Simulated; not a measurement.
# AlPO4 (I-4): converging the G0W0 gap, part 2 of 2

How do accuracy and time trade against each other in G0W0 on AlPO4 (I-4)?

G0W0 on LDA, plane waves, PAW; PAW set soft_1. Known limits of the many-body steps: not at the basis limit.

So far. Step 4 (736 empty bands, screening to 230 eV): Against the run with 6×6×6 mesh, 342 empty bands, screening to 138 eV, PAW set soft_1 files, the gap moves by +0.16 eV. Step 5 (Changing the k mesh: 4×4×4 mesh, 342 empty bands …): Against the run with 6×6×6 mesh, 342 empty bands, screening to 138 eV, PAW set soft_1 files, the gap moves by +0.005 eV.

## (6) Changing the frequency model: 6×6×6 mesh, 342 empty bands, screening to 138 eV, plasmon pole, PAW set soft_1 files

A plasmon pole stands in for the full frequency dependence of the screening; this run shows what that costs in accuracy.

Contents of input.yaml:

```yaml
crystal:
  lattice:
    - [-2.5103561541, 2.5103561541, 3.6890807833]
    - [2.5103561541, -2.5103561541, 3.6890807833]
    - [2.5103561541, 2.5103561541, -3.6890807833]
  atoms:
    - { symbol: Al, position: [0.0, 0.0, 0.0] }
    - { symbol: P, position: [0.75, 0.25, 0.5] }
    - { symbol: O, position: [0.96197863, 0.59811174, 0.82492434] }
    - { symbol: O, position: [0.86294571, 0.03802137, 0.63613311] }
    - { symbol: O, position: [0.7731874, 0.13705429, 0.17507566] }
    - { symbol: O, position: [0.40188826, 0.2268126, 0.36386689] }
kpoints:
  mp_grid: { grid: [6, 6, 6] }
hamiltonian:
  xc: lda
  pseudopotentials: { kind: paw, paw: { folder: soft_1 }, xc_functional: pbe }
scf:
  occupations: { method: fixed }
gw:
  n_empty_bands: 342
  ecut_chi: 138
  qp_bands: [v2, c2]
  qp_kpoints: band_edges
  screening: { model: godby_needs }
```

Command:

```console
> dft run input.yaml --threads 2 --pin off --max-ram 73728MiB --backend cuda --events-out ev --progress --plain --runs-dir out --devices 1 --max-vram 13GiB
```

Numbers of over 12 decimals in the logs are rounded to 6 here.

The program printed:

```text
GPUs: using 1 of 1 available (devices: 1).
[...]
GPU FFT provider: cuFFT
GPU libraries: cuBLAS 13.8.2, cuFFT 12.4.0, cuSOLVER 12.3.4
Crystal: 6 atoms, lattice volume = 92.993 Å³
Basis set: ecut = 420 eV, 1849 PW (Γ)
Bands: 22, of which v1, the nominal top of the filled ones, is band 16 counted from 1 (15 counted from 0)
Symmetry: 4 space group operations
[...]
k-points: 36 of 216 (time reversal used)
[...]
1    18      9.0692    -6.4223    -3.8394   -12.3637  0.8648    11.1912    11.1712  root
[...]
35    15     -0.1291   -26.3785     4.0734   -20.5734  0.8108    -1.8787    -1.8609  root
    35    16     -0.1291   -26.3785     4.0734   -20.5734  0.8108    -1.8787    -1.8609  root
    35    17      8.4413    -5.4883    -3.1300   -10.2645  0.8752    10.0989    10.0875  root
    35    18      8.9465    -7.6260    -3.2754   -12.8334  0.8623    10.8951    10.8786  root
[key lines of the parts left out:]
SCF converged after 7 iterations
Free energy (F): -3465.888894 eV
Fermi energy:    0.141894 eV
```

Wall time 5.3 min (1 × NVIDIA H100 80GB HBM3 (shared by 6 runs) with 2 threads of AMD EPYC 7R13 (Zen 3), shared host); peak memory 3.9 GiB; 7.7 min of CPU time.

This step gave:

```yaml
bands_summed: 358
plasmon_pole_fit_frequency: 21.78 eV
rpa_eps_infinity_on_this_mesh_eigenvalues: 2.089, 2.089, 2.098
plane_waves_in_the_screening_matrix: 331
g0w0_gap_on_the_mesh: 8.828 eV
k_of_the_valence_top: 0, 0, 0
k_of_the_conduction_bottom: 0, 0, 0
starting_gap_on_the_mesh: 5.634 eV
least_direct_g0w0_gap_on_the_computed_points: 8.828 eV
```

Against the run with 6×6×6 mesh, 342 empty bands, screening to 138 eV, PAW set soft_1 files, the gap moves by −0.06 eV.

## (7) Changing the files: 6×6×6 mesh, 342 empty bands, screening to 138 eV, hard PAW files

Other atomic data (hard PAW) test the pseudisation: the cutoff goes from 420 to 930 eV and the valence electrons from 32 to 40, which opens shells that were frozen.

This step: G0W0 on LDA, plane waves, PAW.

Changes to input.yaml since step 6:

```diff
@@ -16,3 +16,3 @@
   xc: lda
-  pseudopotentials: { kind: paw, paw: { folder: soft_1 }, xc_functional: pbe }
+  pseudopotentials: { kind: paw, source: dft }
 scf:
@@ -24,2 +24,2 @@
   qp_kpoints: band_edges
-  screening: { model: godby_needs }
+  screening: { model: contour_deformation }
```

The program printed:

```text
GPUs: using 1 of 1 available (devices: 1).
[...]
GPU FFT provider: cuFFT
GPU libraries: cuBLAS 13.8.2, cuFFT 12.4.0, cuSOLVER 12.3.4
Crystal: 6 atoms, lattice volume = 92.993 Å³
Basis set: ecut = 930 eV, 5979 PW (Γ)
Bands: 26, of which v1, the nominal top of the filled ones, is band 20 counted from 1 (19 counted from 0)
Symmetry: 4 space group operations
[...]
k-points: 36 of 216 (time reversal used)
[...]
1    22      9.4451    -6.4204    -3.9330   -12.3658  0.8610    11.4839    11.4575  root
[...]
35    19      0.2539   -26.3807     3.9689   -20.5739  0.8052    -1.6139    -1.5839  root
    35    20      0.2539   -26.3807     3.9689   -20.5739  0.8052    -1.6139    -1.5839  root
    35    21      8.8229    -5.4773    -3.1917   -10.2527  0.8709    10.4220    10.4066  root
    35    22      9.3329    -7.5870    -3.3532   -12.7825  0.8582    11.1975    11.1753  root
[key lines of the parts left out:]
SCF converged after 8 iterations
Free energy (F): -5359.487269 eV
Fermi energy:    0.525460 eV
```

Wall time 5 min (1 × NVIDIA H100 80GB HBM3 (shared by 6 runs) with 2 threads); peak memory 3.3 GiB; 8.5 min of CPU time.

This step gave:

| Item | Value |
| --- | --- |
| bands summed | 362 |
| RPA ε∞ on this mesh (eigenvalues) | 2.096, 2.096, 2.105 |
| plane waves in the screening matrix | 331 |
| G0W0 gap on the mesh | 8.895 eV |
| k of the valence top | 0, 0, 0 |
| k of the conduction bottom | 0, 0, 0 |
| starting gap on the mesh | 5.638 eV |
| least direct G0W0 gap on the computed points | 8.895 eV |

Against the run with 6×6×6 mesh, 342 empty bands, screening to 138 eV, PAW set soft_1 files, the gap moves by +0.008 eV.

## (8) Side by side

Times are wall times on 1 × NVIDIA H100 80GB HBM3 (shared by 6 runs) with 2 threads of AMD EPYC 7R13 (Zen 3), shared host, good to a factor of about two.

```
 mesh           files            frequency  bands summed  cutoff (eV)  start (eV)  G0W0 (eV)     time  host memory (GiB)
6×6×6  PAW set soft_1  contour deformation           137           69       5.634      8.620     80 s                1.3
6×6×6  PAW set soft_1  contour deformation           358          138       5.634      8.887  4.8 min                2.3
6×6×6  PAW set soft_1  contour deformation           752          230       5.634      9.044   16 min                5.7
4×4×4  PAW set soft_1  contour deformation           358          138       5.634      8.892     43 s                1.5
6×6×6  PAW set soft_1         plasmon pole           358          138       5.634      8.828  5.3 min                3.9
6×6×6        hard PAW  contour deformation           362          138       5.638      8.895    5 min                3.3
```

The parts of the quasiparticle energy at the two band edges (eV; QP = start + Σx + Σc − Vxc):

| run | edge | start | Σx | Σc | Vxc | Z | QP |
| --- | --- | --- | --- | --- | --- | --- | --- |
| 137 bands | valence top | 0.14 | -26.53 | 4.29 | -20.75 | 0.81 | -1.35 |
| 137 bands | conduction bottom | 5.78 | -6.03 | -3.00 | -10.53 | 0.88 | 7.27 |
| 358 bands | valence top | 0.14 | -26.53 | 3.99 | -20.75 | 0.81 | -1.65 |
| 358 bands | conduction bottom | 5.78 | -6.03 | -3.03 | -10.53 | 0.88 | 7.24 |
| 752 bands | valence top | 0.14 | -26.53 | 3.77 | -20.75 | 0.80 | -1.87 |
| 752 bands | conduction bottom | 5.78 | -6.03 | -3.10 | -10.53 | 0.88 | 7.18 |

## (9) Outcome

```
137 bands, 69 eV                    : 8.620 eV
358 bands, 138 eV                   : 8.887 eV
752 bands, 230 eV                   : 9.044 eV
estimated limit in bands and cutoff : 9.19 eV
mesh and start                      : 6×6×6, LDA
```

A line in one over the bands through the two highest rungs gives 9.19 eV, +0.14 eV from the top rung; the pair below gives 9.05 eV, so the estimate is still climbing. The rungs stand 0.57 eV (137 bands), 0.30 eV (358 bands) and 0.14 eV (752 bands) from it. From 137 to 752 bands the gap moves by +0.42 eV while the time grows 12-fold. Σc changes by −0.52 eV at the valence top and −0.10 eV at the conduction bottom, so the valence edge carries most of the change. On the 4×4×4 mesh in place of 6×6×6 the gap differs by +0.01 eV, of which +0.00 eV is already in the start. The plasmon-pole model gives −0.06 eV against contour deformation, 2 % of the correction, and saved no time in this program. Hard PAW files move the gap by +0.01 eV at equal bands and cutoff, +0.004 eV of it in the start.

[Paths, hosts, dates, memory and timing lines, banners, echoed tables and standing remarks are left out of the program output.]

[Logs are printed without paths, hosts, clocks, repeated set-up lines and the standing remarks that a program may print on its own settings, such as how far it seeks lower states.]

[Runs of the session that timed out or met a known fault of the program may be left out.]

[Cells called generated may have been cut or substituted from an entry of the Crystallography Open Database or the Materials Project.]

[Hosts, paths, dates, database ids (printed as entryN), source tags and the programs' standing remarks are cut or masked in the printed files.]
